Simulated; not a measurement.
# Charge state −1 of V_O (site 1) in Ba2ZrO4 (I4/mmm), part 2 of 3

How does the lattice of Ba2ZrO4 (I4/mmm) respond to V_O (site 1) at charge −1, and which states lie at the filling edge? The model is a cell of 28 host atoms with 1 O taken out.

Plane-wave PAW DFT, PBEsol; relaxation and single points of a defect supercell at fixed charge in a uniform background.

So far: Starting point; Relaxation, PBEsol.

### 3. Single point on the relaxed structure

Level of this step: plane-wave PAW DFT, PBEsol; single point of a charged defect supercell on the structure relaxed with PBEsol; PAW set soft_1.

This run also reports how far each state near the gap is spread, and the spin density at the nuclei.

The input, qm1_M1.point/input.yaml:

```yaml
crystal:
  checkpoint: "../qm1_M1.relax.run"
  host: checkpoint
total_charge: -1
basis:
  ecutwfc: 420
  xc_grid: 2
hamiltonian:
  xc: pbesol
  pseudopotentials: { kind: paw, paw: { folder: soft_1 }, xc_functional: pbe }
kpoints:
  mp_grid: { grid: [2, 2, 2], shift: [0.5, 0.5, 0.5] }
magnetization:
  spin_polarized: true
  initial_magnetization: 1
  spin_locking: { lock_magnetization: hard }
scf:
  occupations: { method: fixed }
  max_iter: 80
output:
  forces: true
  eigenvalues: true
  charged_corrections:
    epsilon: [4.51, 4.51, 4.67]
    static_epsilon: [57.83, 57.83, 21.31]
    defect_position: [0.420854, 0.420854, 0.683417]
  eigenstates: { localisation: true }
  populations: true
  efg: {}
  band_densities: [{ bands: [v1, v1] }, { bands: [c1, c1] }]
  write_density: true
  write_potential: true
  volumetric_format: npy
checkpoint:
  read: "../qm1_M1.relax.run"
  write: "../qm1_M1.point.run"
  compress: false
  write_wavefunctions: false
  write_every: 100000
```

Run with:

```bash
$ dft run input.yaml --threads 4 --pin off --max-ram 15073MiB --backend cpu --events-out ev --progress --plain --runs-dir out
```

Numbers of over 12 decimals in the logs are rounded to 6 here.

The program printed:

```text
[...]
crystal.checkpoint: the structure is that of <dir>, a `relax` run, at its step 14: its result, under pbesol at a charge of -1 e; 27 atoms read, 0 with a starting moment; crystal.structure_sha256 for this input is
Zr, Ba: output.efg is read without spin–orbit coupling, which moves field gradients at and beside such atoms by some per cent and up to a factor of two; PAW files take it under magnetization.noncollinear and magnetization.spin_orbit
[...]
Crystal: 27 atoms, lattice volume = 463.863 Å³
Basis set: ecut = 420 eV, 9053 PW (Γ), exchange–correlation on 120×120×100 points (8 copies of the dense FFT grid, shifted against one another)
Bands: 137, of which v1, the nominal top of the filled ones, is band 110 counted from 1 (109 counted from 0)
Symmetry: 1 space group operations
[...]
k-points: 4 of 8 (time reversal used)
[...]
Starting moments: Σ|m| = 1 μB on 27 of 27 sites; this step starts from the density that it was given
[...]
SCF iter   1: F=—  HF=-71861.266931 eV  |F-HF|=—  |Δ(HF+E_count)|=         —  Δρ=8.32e-7 (↑8.32e-7 ↓8.28e-7)  dr2=1.69e-8  dr2_m=1.96e-10  M=1.000 μB ∫|m|=1.105 μB  β_m=0.30  ethr=2.43e-11  ⟨swp⟩=3.0  Hψ=2730  notcnv=0
[...]
SCF iter   2: F=-71861.266931 eV  HF=-71861.266931 eV  |F-HF|=2.02e-9  |Δ(HF+E_count)|=   1.73e-9  Δρ=6.61e-7 (↑6.61e-7 ↓6.58e-7)  dr2=1.10e-8  dr2_m=1.29e-10  M=1.000 μB ∫|m|=1.105 μB  ethr=7.71e-12  ⟨swp⟩=6.0  Hψ=4513  notcnv=0
SCF 1 converged in 2 iterations: F = -71861.266931 eV  dr2 = 1.10e-8
[...]
SCF converged after 2 iterations
Magnetization: 1.0000 μB (110.0000 up, 109.0000 down)
Absolute magnetization: 1.1092 μB (∫|ρ↑−ρ↓|, with the PAW one-centre terms)
[...]
Per-site moments (μB) at R_I (Å): [(0.010108, 1.126758), (0.00449578, 1.082661), (0.084622, 0.858859), [... 24 left out ...]
Free energy (F): -71861.266931 eV
[...]
Internal energy: -71861.266931 eV  (E = F + TS)
E sigma→0 (E₀):  -71861.266931 eV
Fermi energy:    12.557989 (↑ 12.557989, ↓ 12.066991) eV
[...]
--- Forces (eV/Å), atoms counted from 1 ---
  atom   1  Ba    -0.00619272     0.00139242    -0.00164942
  atom   2  Ba    -0.00324214    -0.00315796     0.00018117
  [... 5 atoms left out ...]
  atom   8  Ba     0.00598512     0.00391346    -0.00077137
  [... 3 atoms left out ...]
  atom  12  O      0.00150712     0.00333631    -0.00079817
  [... 2 atoms left out ...]
  atom  15  Ba    -0.00061140     0.00348795    -0.00269537
  [... 4 atoms left out ...]
  atom  20  O      0.00193159     0.00140568     0.00015579
  [... 1 atom left out ...]
  atom  22  Ba     0.00056482    -0.00391566    -0.00458049
  atom  23  Zr    -0.00684286    -0.00708689     0.00436417
  [... 2 atoms left out ...]
  atom  26  O     -0.00007845     0.00296863    -0.00059786
  atom  27  O      0.00481012     0.00052463    -0.00013845
  max |Σ_I F_I| component: 1.39e-5 eV/Å
--- PAW observables at the nuclei: V_zz in 10²¹ V/m², potentials from the cell's mean, atoms counted from 1 ---
  atom   1  Ba V_zz =    -7.513947   η = 0.2224   by run symmetry: allowed
            electrostatic potential = -9627.218287 V   contact ρ = 2226505.102130 e/Å³   contact ρ_s (e/Å³): all electrons -0.035507, valence -0.024862
  atom   2  Ba V_zz =    -6.010950   η = 0.0404   by run symmetry: allowed
[...]
atom   8  Ba V_zz =    -7.545046   η = 0.1816   by run symmetry: allowed
[...]
atom  12  O  V_zz =    -1.741694   η = 0.4758   by run symmetry: allowed
[...]
atom  15  Ba V_zz =    -8.138647   η = 0.1189   by run symmetry: allowed
[...]
atom  20  O  V_zz =    -1.742922   η = 0.4684   by run symmetry: allowed
[...]
atom  22  Ba V_zz =    -8.674586   η = 0.1756   by run symmetry: allowed
[...]
atom  23  Zr V_zz =   +11.417130   η = 0.0299   by run symmetry: allowed
[...]
atom  26  O  V_zz =    -1.761516   η = 0.3393   by run symmetry: allowed
[...]
atom  27  O  V_zz =    -1.758930   η = 0.2639   by run symmetry: allowed
[...]
F Makov-Payne    = n/a  (the rows are of the electrons' constant alone; dft place-levels tells what screens the charge)
[...]
--- Band table (eV; the first three rows and the last of 8) ---
[...]
[... further k-points left out ...]
--- Löwdin populations: 27 sites ---
  site symbol       q [e]    m [muB]
     0     Ba      8.4633     0.0031
     1     Ba      8.3282     0.0025
  [... 5 atoms left out ...]
     7     Ba      8.3210     0.0012
  [... 3 atoms left out ...]
    11      O      6.8944    -0.0009
  [... 2 atoms left out ...]
    14     Ba      8.3263     0.0027
  [... 4 atoms left out ...]
    19      O      6.8941    -0.0011
  [... 1 atom left out ...]
    21     Ba      8.3212     0.0019
    22     Zr     11.1838     0.1979
  [... 2 atoms left out ...]
    25      O      6.8836    -0.0008
    26      O      6.8838    -0.0011
  spilling = 0.016122 (of n_electrons = 219.000000)
--- Band densities, each state counted as filled ---
  window                                       electrons  max residual (eV)  cut levels
  bands: [v1, v1]                    1.000000 + 1.000000             1.1e-5           0
  bands: [c1, c1]                    1.000000 + 1.000000             1.1e-5           0
```

The job ended after 12 s (4 threads of AMD EPYC 9R14 (Zen 4), shared host; peak memory 1.6 GiB; 43 s of CPU time).

From eigenstates.tsv, first k-point; energies on the run's zero. The participation number counts the atoms that a state is spread over, of 27; bands count from 0.

| spin | band | energy (eV) | occupation | participation | largest share on | share |
| --- | --- | --- | --- | --- | --- | --- |
| down | 103 | 8.414 | 1.00 | 11.2 | O11 | 0.14 |
| down | 104 | 8.531 | 1.00 | 6.8 | O11 | 0.21 |
| down | 105 | 8.549 | 1.00 | 9.1 | O18 | 0.17 |
| down | 106 | 8.714 | 1.00 | 8.6 | O4 | 0.21 |
| down | 107 | 8.759 | 1.00 | 10.3 | O11 | 0.15 |
| down | 108 | 12.067 | 1.00 | 9.4 | Zr23 | 0.18 |
| down | 109 | 12.812 | 0.00 | 18.5 | Zr9 | 0.10 |
| down | 110 | 12.843 | 0.00 | 23.2 | Zr23 | 0.07 |
| down | 111 | 13.163 | 0.00 | 18.8 | Zr16 | 0.12 |
| down | 112 | 13.179 | 0.00 | 17.8 | Zr23 | 0.11 |
| down | 113 | 13.351 | 0.00 | 15.8 | Zr3 | 0.14 |
| up | 104 | 8.531 | 1.00 | 6.7 | O11 | 0.21 |
| up | 105 | 8.550 | 1.00 | 9.1 | O18 | 0.17 |
| up | 106 | 8.717 | 1.00 | 8.6 | O4 | 0.21 |
| up | 107 | 8.761 | 1.00 | 10.3 | O11 | 0.15 |
| up | 108 | 12.039 | 1.00 | 9.6 | Zr23 | 0.18 |
| up | 109 | 12.558 | 1.00 | 11.8 | Zr3 | 0.14 |
| up | 110 | 12.798 | 0.00 | 21.3 | Ba1 | 0.07 |
| up | 111 | 13.104 | 0.00 | 18.7 | Zr16 | 0.12 |
| up | 112 | 13.117 | 0.00 | 17.8 | Zr23 | 0.11 |
| up | 113 | 13.282 | 0.00 | 15.5 | Zr3 | 0.16 |
| up | 114 | 13.403 | 0.00 | 18.9 | Zr16 | 0.12 |

Under PBEsol at the first k-point of a 2×2×2 shifted mesh, the highest filled state is spin up, spread over 12 of 27 atoms, and the lowest empty one, 0.24 eV above it, is spin up, spread over 21 of 27 atoms.

Löwdin populations of the atoms near the centre, and their excess over far atoms of the same element, which can also hold differences between inequivalent host sites (the log counts sites from 0):

| atom | distance from the centre (Å) | electrons | excess |
| --- | --- | --- | --- |
| Zr23 | 2.24 | 11.184 | 0.177 |
| Ba1 | 2.72 | 8.463 | 0.223 |
| O27 | 2.92 | 6.884 | -0.100 |
| O26 | 2.94 | 6.884 | -0.101 |
| O12 | 2.96 | 6.894 | -0.090 |
| Ba8 | 2.99 | 8.321 | 0.081 |
| O20 | 2.99 | 6.894 | -0.090 |
| Ba22 | 3.00 | 8.321 | 0.081 |

The largest moments in the atoms' spheres: Zr3 0.08, Zr9 0.08, Zr16 0.08, Zr23 0.07, Ba1 0.01, Ba22 0.01 μB.

Contact couplings A = (2/3) μ0 ge μB gN μN ρs / (2S h), for each element's most abundant magnetic isotope:

| atom | isotope | distance from the centre (Å) | contact spin density (e/Å³) | A (MHz) |
| --- | --- | --- | --- | --- |
| Zr3 | 91Zr | 5.43 | -0.391 | 24.2 |
| Zr9 | 91Zr | 4.67 | -0.379 | 23.5 |
| Zr16 | 91Zr | 4.67 | -0.368 | 22.8 |
| Zr23 | 91Zr | 2.24 | -0.318 | 19.7 |
| Ba14 | 137Ba | 4.89 | -0.0618 | -4.6 |
| Ba7 | 137Ba | 4.87 | -0.0612 | -4.5 |
| O13 | 17O | 5.11 | -0.0373 | 3.3 |
| O5 | 17O | 4.96 | -0.0373 | 3.3 |
| Ba21 | 137Ba | 5.04 | -0.0447 | -3.3 |
| O6 | 17O | 4.99 | -0.0354 | 3.2 |

Spin density in the ab plane at fractional z = 0.683, through the centre, with atoms of Ba and O within 0.45 Å of it.

Values in units of 1e-3 e/Å³, 12 rows by 16 columns, each cell a mean:
```
-0.4  0.1  0.2  0.2  0.1 -0.7 -4.0 -3.2 -0.2  0.3  0.4  0.3  0.2 -0.5 -3.9 -3.6
 0.0  0.4  0.3  0.3  0.3 -0.2 -2.0 -1.5  0.2  0.6  0.5  0.3  0.3 -0.2 -1.9 -1.9
 0.6  1.0  0.5  0.5  1.0  0.5  0.0  0.1  0.7  1.4  0.8  0.4  0.9  0.6  0.1  0.1
 0.2  0.3  0.5  0.5  0.6  0.3  0.2  0.1  0.3  0.4  0.6  0.5  0.6  0.5  0.3  0.2
 0.7  0.8  0.4  0.5  0.8  0.4  0.2  0.2  0.6  1.0  0.5  0.4  0.7  0.5  0.2  0.3
 0.5  0.7  0.3  0.6  1.0  0.6  0.2  0.2  0.7  1.1  0.5  0.3  0.6  0.3 -0.2  0.0
-0.4  0.1  0.2  0.3  0.4  0.3  0.2  0.2  0.3  0.4  0.2  0.1  0.1 -0.6 -3.5 -3.2
 0.1  0.4  0.3  0.2  0.2  0.3  0.5  0.6  0.6  0.5  0.3  0.2  0.3 -0.1 -2.0 -1.6
 0.6  1.0  0.7  0.4  0.8  0.9  0.9  1.0  1.2  1.2  0.7  0.7  1.0  0.6  0.1  0.1
 0.5  0.4  0.5  0.5  0.8  0.9  0.9  0.9  0.8  0.6  0.6  0.6  0.7  0.7  0.4  0.3
 0.6  0.5  0.4  0.4  0.5  0.5  0.4  0.4  0.5  0.7  0.6  0.5  0.9  0.7  0.4  0.4
 0.4  0.5  0.3  0.5  0.6  0.2 -0.2 -0.1  0.5  0.9  0.6  0.4  0.6  0.3 -0.2 -0.1
```
Columns run along a (8.3 Å), rows up along b (8.3 Å). Atoms in or near the plane, at fractional coordinates: Ba at (0.18, 0.17), Ba at (0.18, 0.68), O at (0.42, 0.93), Ba at (0.68, 0.17), O at (0.92, 0.42), Ba at (0.68, 0.68), O at (0.93, 0.92).

Electrostatic potential energy in the ab plane at fractional z = 0.683, through the centre, with atoms of Ba and O within 0.45 Å of it. With pseudopotentials it is smooth inside the atoms' cores, unlike the true potential.

Values in eV, 12 rows by 16 columns, each cell a mean:
```
  7  13  12  12  13   3 -28 -23  11  13  12  12  13   7 -25 -26
 11  12  10  10  12   9 -11  -6  13  12  10  10  12  11 -10 -11
 10  -1 -15 -13   2  11  14  14  11   1 -13 -13   1  11  14  13
  4 -24 -47 -45 -17   7  12  12   6 -20 -46 -45 -20   6  12  12
  6 -15 -37 -34  -9   9  13  13   8 -12 -36 -36 -12   8  12  12
 12   7   1   3   9  13  15  15  13   8   2   2   8  13  11  11
  9  14  12  13  14  16  16  16  15  14  12  12  14   6 -25 -24
 11  13  11  11  13  15  16  16  15  13  11  11  13  10 -12 -12
 11   1 -11  -9   4  12  14  14  11   3 -10 -10   2  11  14  14
  4 -23 -46 -44 -16   7  13  12   6 -19 -45 -45 -20   6  12  12
  6 -17 -40 -37 -11   9  13  13   7 -14 -39 -38 -14   7  12  12
 12   6  -1   0   8  12   9  11  12   7   0   0   7  12  10  10
```
Columns run along a (8.3 Å; values clipped at the 3rd and 97th percentile), rows up along b (8.3 Å). Atoms in or near the plane, at fractional coordinates: Ba at (0.18, 0.17), Ba at (0.18, 0.68), O at (0.42, 0.93), Ba at (0.68, 0.17), O at (0.92, 0.42), Ba at (0.68, 0.68), O at (0.93, 0.92).

Valence density in the ab plane at fractional z = 0.683, through the centre, with atoms of Ba and O within 0.45 Å of it. It is the smooth field of the valence electrons, not physical close to the nuclei.

Values in e/Å³, 12 rows by 16 columns, each cell a mean:
```
0.8 0.1 0.1 0.1 0.2 1.1 5.1 4.0 0.6 0.1 0.0 0.1 0.1 0.8 4.4 4.6
0.5 0.1 0.1 0.1 0.1 0.7 2.6 2.0 0.4 0.1 0.1 0.1 0.1 0.5 2.5 2.5
0.2 0.5 0.9 0.8 0.4 0.1 0.2 0.2 0.1 0.4 0.9 0.8 0.4 0.2 0.2 0.2
0.3 1.1 0.9 1.0 1.0 0.2 0.0 0.0 0.2 1.1 1.0 1.0 1.1 0.2 0.0 0.1
0.2 0.9 1.2 1.2 0.8 0.2 0.1 0.1 0.2 0.8 1.2 1.2 0.9 0.2 0.1 0.1
0.2 0.2 0.4 0.4 0.2 0.1 0.1 0.1 0.1 0.2 0.4 0.4 0.2 0.2 0.5 0.5
0.7 0.1 0.0 0.1 0.1 0.1 0.1 0.1 0.1 0.1 0.1 0.0 0.1 0.9 4.4 4.2
0.5 0.1 0.1 0.1 0.1 0.1 0.1 0.1 0.1 0.1 0.1 0.1 0.1 0.6 2.8 2.6
0.2 0.4 0.8 0.7 0.4 0.1 0.1 0.1 0.1 0.4 0.8 0.8 0.4 0.2 0.2 0.2
0.3 1.1 1.0 1.1 1.0 0.2 0.1 0.1 0.2 1.0 1.0 1.0 1.0 0.2 0.1 0.1
0.3 1.0 1.1 1.2 0.8 0.2 0.1 0.1 0.2 0.9 1.2 1.1 0.9 0.2 0.1 0.1
0.2 0.3 0.5 0.5 0.2 0.3 0.6 0.5 0.2 0.2 0.5 0.5 0.2 0.2 0.5 0.6
```
Columns run along a (8.3 Å), rows up along b (8.3 Å). Atoms in or near the plane, at fractional coordinates: Ba at (0.18, 0.17), Ba at (0.18, 0.68), O at (0.42, 0.93), Ba at (0.68, 0.17), O at (0.92, 0.42), Ba at (0.68, 0.68), O at (0.93, 0.92).

### 4. Single point

The input, qm1_M1.s0/input.yaml:

```yaml
crystal:
  checkpoint: "../qm1_M1.relax.run"
  host: checkpoint
total_charge: -1
basis:
  ecutwfc: 420
  xc_grid: 2
  precision: f64
hamiltonian:
  xc: pbesol
  pseudopotentials: { kind: paw, paw: { folder: soft_1 }, xc_functional: pbe }
kpoints:
  mp_grid: { grid: [2, 2, 2], shift: [0.5, 0.5, 0.5] }
magnetization:
  spin_polarized: true
  initial_magnetization: 1
  spin_locking: { lock_magnetization: hard }
scf:
  occupations: { method: fixed }
  max_iter: 80
output:
  forces: true
  eigenvalues: true
  charged_corrections:
    epsilon: [4.51, 4.51, 4.67]
    static_epsilon: [57.83, 57.83, 21.31]
    defect_position: [0.420854, 0.420854, 0.683417]
checkpoint:
  write: "../qm1_M1.s0.run"
  compress: false
  write_wavefunctions: false
  write_every: 100000
```

The program printed:

```text
[...]
Crystal: 27 atoms, lattice volume = 463.863 Å³
Basis set: ecut = 420 eV, 9053 PW (Γ), exchange–correlation on 120×120×100 points (8 copies of the dense FFT grid, shifted against one another)
Bands: 137, of which v1, the nominal top of the filled ones, is band 110 counted from 1 (109 counted from 0)
Symmetry: 1 space group operations
[...]
k-points: 4 of 8 (time reversal used)
[...]
Starting moments: Σ|m| = 1 μB on 27 of 27 sites
[...]
SCF iter   1: F=—  HF=-71869.873302 eV  |F-HF|=—  |Δ(HF+E_count)|=         —  Δρ=4.66e-2 (↑4.66e-2 ↓4.43e-2)  dr2=4.39e1  dr2_m=1.84e-2  M=1.000 μB ∫|m|=1.006 μB  β_m=0.30  ethr=3.10e-3  ⟨swp⟩=5.0  Hψ=3944  notcnv=0  defer=200
[...]
E sigma→0 (E₀):  -71861.266931 eV
Fermi energy:    12.557976 (↑ 12.557976, ↓ 12.066995) eV
[...]
--- Forces (eV/Å), atoms counted from 1 ---
  atom   1  Ba    -0.00617452     0.00138652    -0.00167949
  atom   2  Ba    -0.00324673    -0.00317921     0.00022623
  [... 5 atoms left out ...]
  atom   8  Ba     0.00598457     0.00391580    -0.00074425
  [... 3 atoms left out ...]
  atom  12  O      0.00150608     0.00333696    -0.00079812
  [... 2 atoms left out ...]
  atom  15  Ba    -0.00061127     0.00350148    -0.00265408
  [... 4 atoms left out ...]
  atom  20  O      0.00192951     0.00140537     0.00015703
  [... 1 atom left out ...]
  atom  22  Ba     0.00055251    -0.00391959    -0.00454188
  atom  23  Zr    -0.00683986    -0.00707881     0.00437204
  [... 2 atoms left out ...]
  atom  26  O     -0.00007941     0.00296763    -0.00059758
  atom  27  O      0.00481012     0.00052519    -0.00013887
  max |Σ_I F_I| component: 2.06e-6 eV/Å
[...]
--- Band table (eV; the first three rows and the last of 8) ---
[...]
[... further k-points left out ...]
[key lines of the parts left out:]
SCF converged after 15 iterations
Magnetization: 1.0000 μB (110.0000 up, 109.0000 down)
Free energy (F): -71861.266931 eV
```

Wall time 32 s (4 threads); peak memory 1.3 GiB; 2.1 min of CPU time.

The largest moments in the atoms' spheres: Zr3 0.08, Zr9 0.08, Zr16 0.08, Zr23 0.07, Ba1 0.01, Ba22 0.01 μB.

### 5. Single point on the relaxed structure

qm1_M1.s1/input.yaml, as its differences from qm1_M1.s0/input.yaml of step 4:

```diff
@@ -6,4 +6,3 @@
   ecutwfc: 420
-  xc_grid: 2
-  precision: f64
+  xc_grid: 3
 hamiltonian:
@@ -28,3 +27,3 @@
 checkpoint:
-  write: "../qm1_M1.s0.run"
+  write: "../qm1_M1.s1.run"
   compress: false
```

The program printed:

```text
[...]
Crystal: 27 atoms, lattice volume = 463.863 Å³
Basis set: ecut = 420 eV, 9053 PW (Γ), exchange–correlation on 180×180×150 points (27 copies of the dense FFT grid, shifted against one another)
Bands: 137, of which v1, the nominal top of the filled ones, is band 110 counted from 1 (109 counted from 0)
Symmetry: 1 space group operations
[...]
k-points: 4 of 8 (time reversal used)
[...]
Starting moments: Σ|m| = 1 μB on 27 of 27 sites
[...]
SCF iter   1: F=—  HF=-71869.873212 eV  |F-HF|=—  |Δ(HF+E_count)|=         —  Δρ=4.66e-2 (↑4.66e-2 ↓4.43e-2)  dr2=4.39e1  dr2_m=1.84e-2  M=1.000 μB ∫|m|=1.006 μB  β_m=0.30  ethr=3.10e-3  ⟨swp⟩=5.0  Hψ=3944  notcnv=0  defer=200
[...]
E sigma→0 (E₀):  -71861.266954 eV
Fermi energy:    12.557976 (↑ 12.557976, ↓ 12.066995) eV
[...]
--- Forces (eV/Å), atoms counted from 1 ---
  atom   1  Ba    -0.00617427     0.00138644    -0.00167826
  atom   2  Ba    -0.00324680    -0.00317915     0.00022627
  [... 5 atoms left out ...]
  atom   8  Ba     0.00598473     0.00391593    -0.00074446
  [... 3 atoms left out ...]
  atom  12  O      0.00150639     0.00333684    -0.00079852
  [... 2 atoms left out ...]
  atom  15  Ba    -0.00061118     0.00350148    -0.00265439
  [... 4 atoms left out ...]
  atom  20  O      0.00192967     0.00140515     0.00015659
  [... 1 atom left out ...]
  atom  22  Ba     0.00055238    -0.00391967    -0.00454295
  atom  23  Zr    -0.00683994    -0.00707885     0.00437130
  [... 2 atoms left out ...]
  atom  26  O     -0.00007954     0.00296760    -0.00059711
  atom  27  O      0.00481013     0.00052520    -0.00013821
  max |Σ_I F_I| component: 1.86e-6 eV/Å
[...]
--- Band table (eV; the first three rows and the last of 8) ---
[...]
[... further k-points left out ...]
[key lines of the parts left out:]
SCF converged after 15 iterations
Magnetization: 1.0000 μB (110.0000 up, 109.0000 down)
Free energy (F): -71861.266954 eV
```

Wall time 20 s (4 threads); peak memory 1.8 GiB; 79 s of CPU time.

The largest moments in the atoms' spheres: Zr3 0.08, Zr9 0.08, Zr16 0.08, Zr23 0.07, Ba1 0.01, Ba22 0.01 μB.

### 6. Single point on the relaxed structure

qm1_M1.s2/input.yaml, as its differences from qm1_M1.s1/input.yaml of step 5:

```diff
@@ -6,3 +6,4 @@
   ecutwfc: 420
-  xc_grid: 3
+  xc_grid: 2
+  ecutrho_ratio: 6
 hamiltonian:
@@ -27,3 +28,3 @@
 checkpoint:
-  write: "../qm1_M1.s1.run"
+  write: "../qm1_M1.s2.run"
   compress: false
```

The program printed:

```text
[...]
Crystal: 27 atoms, lattice volume = 463.863 Å³
Basis set: ecut = 420 eV, 9053 PW (Γ), exchange–correlation on 144×144×120 points (8 copies of the dense FFT grid, shifted against one another)
Bands: 137, of which v1, the nominal top of the filled ones, is band 110 counted from 1 (109 counted from 0)
Symmetry: 1 space group operations
[...]
k-points: 4 of 8 (time reversal used)
[...]
Starting moments: Σ|m| = 1 μB on 27 of 27 sites
[...]
SCF iter   1: F=—  HF=-71869.872899 eV  |F-HF|=—  |Δ(HF+E_count)|=         —  Δρ=4.66e-2 (↑4.66e-2 ↓4.43e-2)  dr2=4.39e1  dr2_m=1.84e-2  M=1.000 μB ∫|m|=1.006 μB  β_m=0.30  ethr=3.10e-3  ⟨swp⟩=5.0  Hψ=3944  notcnv=0  defer=200
[...]
E sigma→0 (E₀):  -71861.266942 eV
Fermi energy:    12.557976 (↑ 12.557976, ↓ 12.066995) eV
[...]
--- Forces (eV/Å), atoms counted from 1 ---
  atom   1  Ba    -0.00617430     0.00138649    -0.00167864
  atom   2  Ba    -0.00324681    -0.00317912     0.00022649
  [... 5 atoms left out ...]
  atom   8  Ba     0.00598476     0.00391592    -0.00074425
  [... 3 atoms left out ...]
  atom  12  O      0.00150644     0.00333666    -0.00079840
  [... 2 atoms left out ...]
  atom  15  Ba    -0.00061118     0.00350151    -0.00265416
  [... 4 atoms left out ...]
  atom  20  O      0.00192980     0.00140508     0.00015655
  [... 1 atom left out ...]
  atom  22  Ba     0.00055238    -0.00391965    -0.00454269
  atom  23  Zr    -0.00683984    -0.00707889     0.00437183
  [... 2 atoms left out ...]
  atom  26  O     -0.00007959     0.00296780    -0.00059700
  atom  27  O      0.00480997     0.00052529    -0.00013814
  max |Σ_I F_I| component: 1.92e-6 eV/Å
[...]
--- Band table (eV; the first three rows and the last of 8) ---
[...]
[... further k-points left out ...]
[key lines of the parts left out:]
SCF converged after 15 iterations
Magnetization: 1.0000 μB (110.0000 up, 109.0000 down)
Free energy (F): -71861.266942 eV
```

Wall time 20 s (4 threads); peak memory 1.8 GiB; 77 s of CPU time.

The largest moments in the atoms' spheres: Zr3 0.08, Zr9 0.08, Zr16 0.08, Zr23 0.07, Ba1 0.01, Ba22 0.01 μB.

(Part 2 of 3 ends here.)

[Logs are printed without paths, hosts, clocks, repeated set-up lines and the standing remarks that a program may print on its own settings, such as how far it seeks lower states.]

[Hosts, paths, dates, database ids (printed as entryN), source tags and the programs' standing remarks are cut or masked in the printed files.]

[A defect's name tells the site on which it was built; relaxed atoms can leave that site.]

[For some hosts the program warned that the k-mesh of the response run may be too coarse for force constants and the static dielectric constant; such warnings are not shown here.]
